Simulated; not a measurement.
**Quasi-harmonic thermodynamics of LiH (Fm-3m)**

Aim: the lattice, expansion, heat capacity and bulk modulus of LiH as it warms.

Measurements to reproduce:
- heat capacity C_P per formula unit 28.1 J/mol/K and bulk modulus 33.7 GPa near room temperature (given in “High-Throughput Prediction of Finite-Temperature Properties using the Quasi-Harmonic Approximation”, 2016, arXiv:1603.06924)

Method: DFT LDA, scalar-relativistic, plane waves, PAW.

The database entry behind the starting cell differs from later determinations by our own check (the deuteride, about 0.2 % short), so it need not match the best structure at ambient conditions.

## 1. The starting structure

The structure is cubic, space group Fm-3m (No. 225). The conventional cell has a = 4.074 Å, b = 4.074 Å, c = 4.074 Å, α = 90.00°, β = 90.00°, γ = 90.00°. Nearest to Li lie 6 H at 2.04 Å. Nearest to H lie 6 Li at 2.04 Å. Farther neighbours are not listed.

As a file:

```cif
data_structure
_symmetry_space_group_name_H-M 'Fm-3m'
_symmetry_Int_Tables_number 225
_cell_length_a 4.0735
_cell_length_b 4.0735
_cell_length_c 4.0735
_cell_angle_alpha 90.000
_cell_angle_beta 90.000
_cell_angle_gamma 90.000
_cell_volume 67.59
loop_
_atom_site_label
_atom_site_type_symbol
_atom_site_symmetry_multiplicity
_atom_site_Wyckoff_symbol
_atom_site_fract_x
_atom_site_fract_y
_atom_site_fract_z
_atom_site_occupancy
Li1 Li 4 a 0.00000 0.00000 0.00000 1
H1 H 4 b 0.50000 0.00000 0.00000 1
```

## 2. A first coarse run

A cheap single point shows whether the cell is a metal or an insulator and how far it is from rest; that sets the k-mesh and the occupations of what follows.

The input, input.yaml:

```yaml
crystal:
  lattice:
    - [0.0, 2.03675, 2.03675]
    - [2.03675, 0.0, 2.03675]
    - [2.03675, 2.03675, 0.0]
  atoms:
    - { symbol: Li, position: [0.0, 0.0, 0.0] }
    - { symbol: H, position: [0.5, 0.5, 0.5] }
kpoints:
  mp_grid: { grid: [8, 8, 8] }
hamiltonian:
  xc: lda
scf:
  occupations: { method: gaussian, width: 0.1 }
output:
  forces: true
  stress: true
  eigenvalues: true
```

The run is started by

```
dft run input.yaml --threads 4 --pin off --max-ram 16384MiB --backend cpu --events-out ev --progress --plain --runs-dir out
```

Numbers of over 12 decimals in the logs are rounded to 6 here.

The program printed:

```text
Engine: dft, x86_64-unknown-linux-gnu
Pseudopotentials: kind: paw
Pseudopotential: Li, paw, valence charge 3, recommended cutoff 420 eV (normal), Li.paw
Pseudopotential: H, paw, valence charge 1, recommended cutoff 420 eV (normal), H.paw
Functional definition: SPW92
  exchange = slater_x
  correlation = pw_c
Crystal: 2 atoms, lattice volume = 16.898 Å³
Basis set: ecut = 420 eV, 331 PW (Γ)
Bands: 6, of which v1, the nominal top of the filled ones, is band 2 counted from 1 (1 counted from 0)
Symmetry: 48 space group operations
Space group: Fm-3m (ITA 225), of the structure as read, at distance tolerance 2.6e-5 Å
k-points: 29 of 512
Non-local potential: Li, projectors of the file, l = 0: 3, l = 1: 2, l = 2: 1
Non-local potential: H, projectors of the file, l = 0: 2, l = 1: 1
PAW form: soft (Blöchl's): semilocal exchange-correlation on the pseudo side does not see the compensation charge
PAW one-centre angular grid: Li, 110 points (default); XC on 64 Gauss nodes
PAW one-centre angular grid: H, 110 points (default); XC on 64 Gauss nodes
Initial density: superposition of atomic densities (neutral atoms: chi_scale 0, normalization atom), corrected by the library's trained network
Initial wavefunctions: pseudopotential atomic-orbital guess
Functional: x = slater, c = lda
SCF iter   1: F=—  HF=-218.197325 eV  |F-HF|=—  |Δ(HF+E_count)|=         —  Δρ=1.22e-2  dr2=1.64e-2  ethr=1.77e-3  ⟨swp⟩=3.2  Hψ=1326  notcnv=0
preconditioner: auto → none  [insulator: Δε(μ)=2.520 eV  Ē_g=13.423 eV  σ=0.100 eV  W_gap=1.00  n_scr=0 (ndim 8)  ℏωp=12.8 eV  f_vac=0.000  D(μ)=0.00/eV (n_scr^D=0)  ε∞_Penn≈1.9]
SCF iter   2: F=—  HF=-218.188270 eV  |F-HF|=—  |Δ(HF+E_count)|=   9.06e-3  Δρ=4.08e-3  dr2=1.67e-3  ethr=4.10e-4  ⟨swp⟩=1.1  Hψ=410  notcnv=0
SCF iter   3: F=—  HF=-218.186957 eV  |F-HF|=—  |Δ(HF+E_count)|=   1.31e-3  Δρ=1.58e-4  dr2=1.78e-6  ethr=4.18e-5  ⟨swp⟩=2.1  Hψ=215  notcnv=0
SCF iter   4: F=—  HF=-218.186956 eV  |F-HF|=—  |Δ(HF+E_count)|=   6.31e-7  Δρ=2.04e-5  dr2=5.49e-8  ethr=4.44e-8  ⟨swp⟩=2.2  Hψ=227  notcnv=0
iter 5 did not close the SCF: its close was put off for the readings that it lacked (scf_convergence_deferred on its scf_iter line)
SCF iter   5: F=-218.186956 eV  HF=-218.186956 eV  |F-HF|=1.13e-10  |Δ(HF+E_count)|=   3.17e-8  Δρ=1.71e-6  dr2=2.77e-10  ethr=1.37e-9  ⟨swp⟩=1.1  Hψ=179  notcnv=0
SCF iter   6: F=-218.186956 eV  HF=-218.186956 eV  |F-HF|=2.56e-13  |Δ(HF+E_count)|=  1.48e-10  Δρ=1.23e-7  dr2=9.82e-13  ethr=6.92e-12  ⟨swp⟩=1.1  Hψ=491  notcnv=0
SCF 1 converged in 6 iterations: F = -218.186956 eV  dr2 = 9.82e-13
  greatest PAW one-centre occupation: 1.000 electrons in one spin orbital (limit 2), on the Li atom at site 0 (counted from 0), in its partial waves of l = 0
SCF converged after 6 iterations
Free energy (F): -218.186956 eV
Harris-Foulkes:  -218.186956 eV  (|F-HF|=2.56e-13)
Internal energy: -218.186956 eV  (E = F + TS)
E sigma→0 (E₀):  -218.186956 eV
Fermi energy:    1.796924 eV
--- Per-component energies (eV) ---
  E_band       = -89.656436
  E_kinetic    = 35.025770
  E_local      = -125.410042  (includes V_loc(G=0)·N_el)
  E_nonlocal   = -31.700996
  E_hartree    = 34.977313
  E_xc         = -19.541927
  E_vxc        = -25.490521  (∫ρ·V_xc dr)
  E_paw        = -18.943190  (= ΣΔE_a)
  E_vpaw       = -12.034310  (= ΣTr[D̂ρ^β])
  E_aug_tail   = -0.000968  (compensation charges beyond the density's cutoff)
  E_ewald      = -92.592916
  E_smearing   = -0.000000  (= −TS)
  E_closure    = -0.000000  (closes the sum)
  Σ components = -218.186956   (vs F -218.186956, Δ=0.00e0)
--- Forces (eV/Å), atoms counted from 1 ---
  atom   1  Li    -0.00000000     0.00000000     0.00000000
  atom   2  H      0.00000000    -0.00000000    -0.00000000
  max |Σ_I F_I| component: 9.59e-31 eV/Å
--- Stress (GPa, compression-positive) ---
       -4.080787       0.000000      -0.000000
        0.000000      -4.080787       0.000000
        0.000000       0.000000      -4.080787
  P = ⅓ Tr σ = -4.0808 GPa (-40.808 kbar)
--- Band table (eV; the first three rows and the last of 29) ---
  k-point 0: bands = ["-43.0030", "-4.9088", "15.9845", "17.3948", "17.3948", "17.3948"]
  k-point 1: bands = ["-42.9967", "-4.6403", "13.7115", "16.3124", "16.8804", "16.8804"]
  k-point 2: bands = ["-42.9812", "-3.8687", "9.6704", "14.9272", "16.2125", "16.2125"]
  k-point 28: bands = ["-42.9458", "0.2388", "5.3343", "5.3343", "11.5760", "17.1940"]
```

Wall time 1.4 s (4 threads of Intel Xeon Platinum 8559C (Emerald Rapids), shared host); peak memory 0.29 GiB.

Numbers from this step:

```
pressure          : -4.081 GPa
gap on the k-mesh : 2.656 eV
volume per atom   : 8.449 Å³
```

The start is under -4.1 GPa at this level and looks like an insulator or semiconductor on this mesh.

## 3. Finding the static equilibrium

The vibrations must be taken about the equilibrium of this functional, not about the starting cell, so the structure is relaxed.

input.yaml, the sections that differ from step 2:

```yaml
kpoints:
  mp_grid: { grid: [10, 10, 10] }
scf:
  occupations: { method: gaussian, width: 0.02 }
relax:
  adjacent_minimum: "off"
  f_tol: 0.005
  max_steps: 80
  cell: { stress_tol: 0.05 }
# crystal, hamiltonian, output: as in step 2
```

The program printed:

```text
[...]
Crystal: 2 atoms, lattice volume = 16.898 Å³
Basis set: ecut = 420 eV, 331 PW (Γ)
Bands: 6, of which v1, the nominal top of the filled ones, is band 2 counted from 1 (1 counted from 0)
Symmetry: 48 space group operations
[...]
k-points: 47 of 1000
[...]
SCF iter   1: F=—  HF=-218.197468 eV  |F-HF|=—  |Δ(HF+E_count)|=         —  Δρ=1.22e-2  dr2=1.64e-2  ethr=1.77e-3  ⟨swp⟩=4.1  Hψ=2285  notcnv=0
[...]
SCF iter   6: F=-218.187068 eV  HF=-218.187068 eV  |F-HF|=1.99e-13  |Δ(HF+E_count)|=  1.01e-10  Δρ=9.18e-8  dr2=5.64e-13  ethr=1.94e-11  ⟨swp⟩=1.5  Hψ=775  notcnv=0
the search or the solves at the SCF's close seem to have found levels that the self-consistency loop had missed (the run counts 1). By its estimate they hold under 1e-12 electrons; where the run keeps them, the occupations were computed again with them
SCF 1 converged in 6 iterations: F = -218.187068 eV  dr2 = 5.64e-13
[...]
relax step   1: F+E_penalty+E_count = -218.18706751 eV  Δ(F+E_penalty+E_count) = +0.000e0 eV  max|allowed force component| = 3.262e-30 eV/Å  Δτ_max = 0.0000 Å  P = -4.085 GPa  Ω = 16.898 Å³  (6 SCF iters, dr2 threshold 1.00e-7 eV, accepted)
Crystal: 2 atoms, lattice volume = 15.401 Å³
Basis set: ecut = 420 eV, 307 PW (Γ)
[...]
iter 1 solved again at ethr=1.15e-4 eV; its pass at ethr=3.10e-3 eV (dr2=4.61e-3 eV) is discarded
[...]
SCF iter   5: F=-218.213465 eV  HF=-218.213465 eV  |F-HF|=1.35e-11  |Δ(HF+E_count)|=  4.55e-10  Δρ=5.89e-7  dr2=2.89e-11  ethr=1.22e-10  ⟨swp⟩=1.7  Hψ=776  notcnv=0
SCF 2 converged in 5 iterations: F = -218.213465 eV  dr2 = 2.89e-11
relax step   2: F+E_penalty+E_count = -218.21346517 eV  Δ(F+E_penalty+E_count) = -2.640e-2 eV  max|allowed force component| = 3.256e-31 eV/Å  Δτ_max = 0.0000 Å  P = -1.158 GPa  Ω = 15.401 Å³  energy of the carried Pulay correction = +9.388e-4 eV  (5 SCF iters, dr2 threshold 2.00e-7 eV, accepted)
Crystal: 2 atoms, lattice volume = 14.880 Å³
Basis set: ecut = 420 eV, 283 PW (Γ)
[...]
SCF iter   4: F=-218.215443 eV  HF=-218.215443 eV  |F-HF|=2.89e-10  |Δ(HF+E_count)|=   2.05e-7  Δρ=3.32e-6  dr2=1.16e-9  ethr=5.00e-9  ⟨swp⟩=4.1  Hψ=1357  notcnv=0
SCF 3 converged in 4 iterations: F = -218.215443 eV  dr2 = 1.16e-9
relax step   3: F+E_penalty+E_count = -218.21544272 eV  Δ(F+E_penalty+E_count) = -1.978e-3 eV  max|allowed force component| = 1.775e-30 eV/Å  Δτ_max = 0.0000 Å  P = +0.189 GPa  Ω = 14.880 Å³  energy of the carried Pulay correction = +1.286e-3 eV  (4 SCF iters, dr2 threshold 2.00e-7 eV, accepted)
[...]
relax step   4: F+E_penalty+E_count = -218.21543504 eV  Δ(F+E_penalty+E_count) = +7.684e-6 eV  max|allowed force component| = 1.167e-30 eV/Å  Δτ_max = 0.0000 Å  P = -0.007 GPa  Ω = 14.951 Å³  energy of the carried Pulay correction = +1.238e-3 eV  (3 SCF iters, dr2 threshold 8.96e-8 eV, accepted)
[...]
SCF iter   4: F=-218.214454 eV  HF=-218.214454 eV  |F-HF|=3.98e-13  |Δ(HF+E_count)|=  6.72e-10  Δρ=9.08e-8  dr2=2.37e-13  ethr=1.00e-12  ⟨swp⟩=4.1  Hψ=710  notcnv=0
SCF 5 converged in 4 iterations: F = -218.214454 eV  dr2 = 2.37e-13
relax step   5: F+E_penalty+E_count = -218.21445412 eV  Δ(F+E_penalty+E_count) = +9.809e-4 eV  max|allowed force component| = 4.232e-31 eV/Å  Δτ_max = 0.0000 Å  P = -0.050 GPa  Ω = 14.951 Å³  stress off target by 4.97e-2 GPa  SCF on the basis re-selected at this cell (its energy is not comparable with the rows above)  (4 SCF iters)
basis re-selected at this cell: Δ(F+E_penalty+E_count) = +9.809e-4 eV, ΔP = -0.043 GPa vs the last step (what re-selecting the basis moved, of the pressure what is left beyond the Pulay correction that the steps carried, after the strain that the cell walked since its last selection, with what the two solves' SCF thresholds leave and, on support functions, any second-order correction that the steps lacked; it is no m [...]
SCF converged after 4 iterations
Free energy (F): -218.214454 eV
[...]
Internal energy: -218.214454 eV  (E = F + TS)
E sigma→0 (E₀):  -218.214454 eV
Fermi energy:    2.406086 eV
[...]
--- Stress (GPa, compression-positive) ---
       -0.049705       0.000000       0.000000
        0.000000      -0.049705       0.000000
        0.000000       0.000000      -0.049705
  P = ⅓ Tr σ = -0.0497 GPa (-0.497 kbar)
--- Band table (eV; the first three rows and the last of 47) ---
[...]
--- Relaxed structure (4 steps of the walk, 4 accepted, 1 SCFs on fresh bases) ---
  F+E_penalty+E_count = -218.21445412 eV   max|allowed force component| = 4.232e-31 eV/Å   (the final SCF, on the basis selected at the relaxed cell)
  cell:  # Å, volume = 14.9507 Å³
    - [0, 1.955289, 1.955289]
    - [1.955289, 0, 1.955289]
    - [1.955289, 1.955289, 0]
  atoms:
    - { symbol: Li, position: [0, 0, 0] }
    - { symbol: H, position: [0.500000, 0.500000, 0.500000] }
```

Wall time 0.9 s (4 threads); peak memory 0.33 GiB.

Relaxation path:

| step | energy less that of the first step (eV) | largest force component (eV/Å) | pressure (GPa) | volume (Å³) |
| --- | --- | --- | --- | --- |
| 1 | 0.0000 | 0.0000 | -4.09 | 16.90 |
| 2 | -0.0264 | 0.0000 | -1.16 | 15.40 |
| 3 | -0.0284 | 0.0000 | 0.19 | 14.88 |
| 4 | -0.0284 | 0.0000 | -0.01 | 14.95 |
| 5* | -0.0274 | 0.0000 | -0.05 | 14.95 |

Relaxation steps marked * repeat the geometry before them on a plane-wave basis chosen anew for their cell, so energy and pressure can jump there.

Forces are held to the 48 operations that the run works with; a distortion that breaks them can't arise in this run.

| conventional cell, symmetrised | before | after | change |
| --- | --- | --- | --- |
| a (Å) | 4.074 | 3.911 | -4.0 % |
| b (Å) | 4.074 | 3.911 | -4.0 % |
| c (Å) | 4.074 | 3.911 | -4.0 % |
| volume (Å³/atom) | 8.45 | 7.48 | -11.5 % |

Final coordinates:

```cif
data_structure
_symmetry_space_group_name_H-M 'P 1'
_symmetry_Int_Tables_number 1
_cell_length_a 2.7652
_cell_length_b 2.7652
_cell_length_c 2.7652
_cell_angle_alpha 60.000
_cell_angle_beta 60.000
_cell_angle_gamma 60.000
_cell_volume 14.95
loop_
_atom_site_label
_atom_site_type_symbol
_atom_site_fract_x
_atom_site_fract_y
_atom_site_fract_z
_atom_site_occupancy
Li1 Li 0.00000 0.00000 0.00000 1
H2 H 0.50000 0.50000 0.50000 1
```

Numbers from this step:

| Property | Result |
| --- | --- |
| pressure | -0.04971 GPa |
| gap on the k-mesh | 2.541 eV |
| volume per atom | 7.475 Å³ |

The relaxation ends with a pressure of -0.05 GPa.

## 4. A second relaxation

The relaxation is run once more from where the first one ended, as the script does after a large change of volume or of the gap, with mesh and occupations reviewed.

input.yaml, the sections that differ from step 3:

```yaml
crystal:
  lattice:
    - [0.0, 1.9552887238, 1.9552887238]
    - [1.9552887238, 0.0, 1.9552887238]
    - [1.9552887238, 1.9552887238, 0.0]
  atoms:
    - { symbol: Li, position: [0.0, 0.0, 0.0] }
    - { symbol: H, position: [0.5, 0.5, 0.5] }
output:
  forces: true
  stress: true
  eigenvalues: true
  write_density: true
  write_potential: true
  elf: true
  volumetric_format: npy
# kpoints, hamiltonian, scf, relax: as in step 3
```

The program printed:

```text
[...]
Crystal: 2 atoms, lattice volume = 14.951 Å³
Basis set: ecut = 420 eV, 283 PW (Γ)
Bands: 6, of which v1, the nominal top of the filled ones, is band 2 counted from 1 (1 counted from 0)
Symmetry: 48 space group operations
[...]
k-points: 47 of 1000
[...]
SCF iter   1: F=—  HF=-218.224410 eV  |F-HF|=—  |Δ(HF+E_count)|=         —  Δρ=1.27e-2  dr2=1.48e-2  ethr=1.77e-3  ⟨swp⟩=4.3  Hψ=2274  notcnv=0
[...]
SCF iter   6: F=-218.214454 eV  HF=-218.214454 eV  |F-HF|=1.71e-13  |Δ(HF+E_count)|=  2.30e-11  Δρ=8.46e-8  dr2=4.07e-13  ethr=2.29e-11  ⟨swp⟩=3.1  Hψ=937  notcnv=0
SCF 1 converged in 6 iterations: F = -218.214454 eV  dr2 = 4.07e-13
[...]
relax step   1: F+E_penalty+E_count = -218.21445412 eV  Δ(F+E_penalty+E_count) = +0.000e0 eV  max|allowed force component| = 6.800e-31 eV/Å  Δτ_max = 0.0000 Å  P = -0.050 GPa  Ω = 14.951 Å³  (6 SCF iters, accepted)
[...]
SCF iter   1: F=—  HF=-218.214455 eV  |F-HF|=—  |Δ(HF+E_count)|=         —  Δρ=1.09e-7  dr2=6.79e-13  ethr=8.43e-8  ⟨swp⟩=2.6  Hψ=3050  notcnv=0
eigensolver tolerance schedule: the retry pair's looser diagonalisation over-reported the residual by 4963513.89 of it (diagonalisation noise at an unbounded share of the residual, at the tolerance the schedule requests for it); recorded, not acted on — ethr = c·dr2/N_el stays at c = 1.0e-1
[...]
SCF iter   2: F=—  HF=-218.214454 eV  |F-HF|=—  |Δ(HF+E_count)|=   8.25e-7  Δρ=4.55e-8  dr2=9.63e-14  ethr=1.00e-12  ⟨swp⟩=5.0  Hψ=1097  notcnv=0
SCF iter   3: F=-218.214454 eV  HF=-218.214454 eV  |F-HF|=0.00e0  |Δ(HF+E_count)|=  8.53e-14  Δρ=2.82e-8  dr2=3.89e-14  ethr=1.00e-12  ⟨swp⟩=2.0  Hψ=799  notcnv=0
SCF 2 converged in 3 iterations: F = -218.214454 eV  dr2 = 3.89e-14
relax step   2: F+E_penalty+E_count = -218.21445412 eV  Δ(F+E_penalty+E_count) = +1.421e-13 eV  max|allowed force component| = 2.876e-31 eV/Å  Δτ_max = 0.0000 Å  P = -0.050 GPa  Ω = 14.951 Å³  stress off target by 4.97e-2 GPa  SCF on the basis re-selected at this cell (its energy is not comparable with the rows above)  (3 SCF iters)
[...]
SCF converged after 3 iterations
Free energy (F): -218.214454 eV
[...]
Internal energy: -218.214454 eV  (E = F + TS)
E sigma→0 (E₀):  -218.214454 eV
Fermi energy:    2.406086 eV
[...]
--- Stress (GPa, compression-positive) ---
       -0.049706       0.000000       0.000000
        0.000000      -0.049706       0.000000
        0.000000       0.000000      -0.049706
  P = ⅓ Tr σ = -0.0497 GPa (-0.497 kbar)
--- Band table (eV; the first three rows and the last of 47) ---
[...]
--- Relaxed structure (1 steps of the walk, 1 accepted, 1 SCFs on fresh bases) ---
[...]
cell:  # Å, volume = 14.9507 Å³
    - [0.0, 1.9552887238, 1.9552887238]
    - [1.9552887238, 0.0, 1.9552887238]
    - [1.9552887238, 1.9552887238, 0.0]
  atoms:
    - { symbol: Li, position: [0.0, 0.0, 0.0] }
    - { symbol: H, position: [0.5, 0.5, 0.5] }
```

The job ended after 1.7 s (4 threads; peak memory 0.32 GiB).

Little changed from the start: no atom moved by 0.005 Å and no cell edge by 0.1 %.

Electrostatic potential energy in the ac plane of the conventional cell at fractional y = 0.000, with atoms of Li and H within 0.2 Å of it. With pseudopotentials it is smooth inside the atoms' cores, unlike the true potential.

Ten even steps from '0' (-36 eV) to '9' (4 eV), each cell a mean:
```
13699841699852
46899988999975
88999999999998
99999999999999
99999866789999
47998632479996
04998410269981
16998521369984
89999754689998
99999988899999
99999999999999
67899999999986
24799964799863
02699810499841
```
Columns run along a (3.9 Å; values clipped at the 3rd and 97th percentile), rows up along c (3.9 Å), edges of the conventional cell, whose origin can differ from the input's. Atoms in or near the plane, at fractional coordinates: Li at (0.00, 0.00), Li at (0.50, 0.50), H at (0.50, 0.00), H at (0.00, 0.50).

ELF in the ac plane of the conventional cell at fractional y = 0.000, with atoms of Li and H within 0.2 Å of it. It is the smooth field of the valence electrons, not physical close to the nuclei.

Ten even steps from '0' (0.51 × 1e-1) to '9' (9.99 × 1e-1), each cell a mean:
```
96017999995038
31016999984003
00013678752000
55311111111245
99730001001589
99950167401799
99950399711899
99950389601799
99840033101699
87520000001367
11112455531111
10015899973000
74017999995016
97118999995039
```
Columns run along a (3.9 Å), rows up along c (3.9 Å), edges of the conventional cell, whose origin can differ from the input's. Atoms in or near the plane, at fractional coordinates: Li at (0.00, 0.00), Li at (0.50, 0.50), H at (0.50, 0.00), H at (0.00, 0.50).

Valence density in the ac plane of the conventional cell at fractional y = 0.000, with atoms of Li and H within 0.2 Å of it. It is the smooth field of the valence electrons, not physical close to the nuclei.

Values in e/Å³, 14 rows by 14 columns, each cell a mean:
```
5.6 2.4 0.3 0.1 0.2 0.4 0.9 1.1 0.7 0.3 0.2 0.1 0.9 3.9
1.3 0.5 0.1 0.1 0.2 0.3 0.4 0.5 0.4 0.2 0.1 0.1 0.2 0.9
0.1 0.1 0.1 0.1 0.1 0.2 0.2 0.2 0.2 0.1 0.1 0.1 0.1 0.1
0.2 0.1 0.1 0.1 0.1 0.1 0.1 0.1 0.1 0.1 0.1 0.1 0.1 0.2
0.4 0.3 0.2 0.1 0.1 0.1 0.3 0.5 0.2 0.1 0.1 0.1 0.2 0.3
0.8 0.5 0.3 0.1 0.1 0.5 2.4 3.5 1.5 0.2 0.1 0.2 0.4 0.7
1.5 0.8 0.4 0.2 0.1 1.3 5.6 7.9 3.5 0.5 0.1 0.2 0.5 1.1
1.1 0.7 0.3 0.2 0.1 0.9 3.9 5.6 2.4 0.3 0.1 0.2 0.4 0.9
0.5 0.4 0.2 0.1 0.1 0.2 0.9 1.3 0.5 0.1 0.1 0.2 0.3 0.4
0.2 0.2 0.1 0.1 0.1 0.1 0.1 0.1 0.1 0.1 0.1 0.1 0.2 0.2
0.1 0.1 0.1 0.1 0.1 0.1 0.2 0.2 0.1 0.1 0.1 0.1 0.1 0.1
0.5 0.2 0.1 0.1 0.1 0.2 0.3 0.4 0.3 0.2 0.1 0.1 0.1 0.3
3.5 1.5 0.2 0.1 0.2 0.4 0.7 0.8 0.5 0.3 0.1 0.1 0.5 2.4
7.9 3.5 0.5 0.1 0.2 0.5 1.1 1.5 0.8 0.4 0.2 0.1 1.3 5.6
```
Columns run along a (3.9 Å), rows up along c (3.9 Å), edges of the conventional cell, whose origin can differ from the input's. Atoms in or near the plane, at fractional coordinates: Li at (0.00, 0.00), Li at (0.50, 0.50), H at (0.50, 0.00), H at (0.00, 0.50).

[end of part 1 of 4]

[Logs are printed without paths, hosts, clocks, repeated set-up lines and the standing remarks that a program may print on its own settings, such as how far it seeks lower states.]

[Hosts, paths, dates, database ids (printed as entryN), source tags and the programs' standing remarks are cut or masked in the printed files.]

[A step with changed settings may run another functional than the one named; its input shows which.]
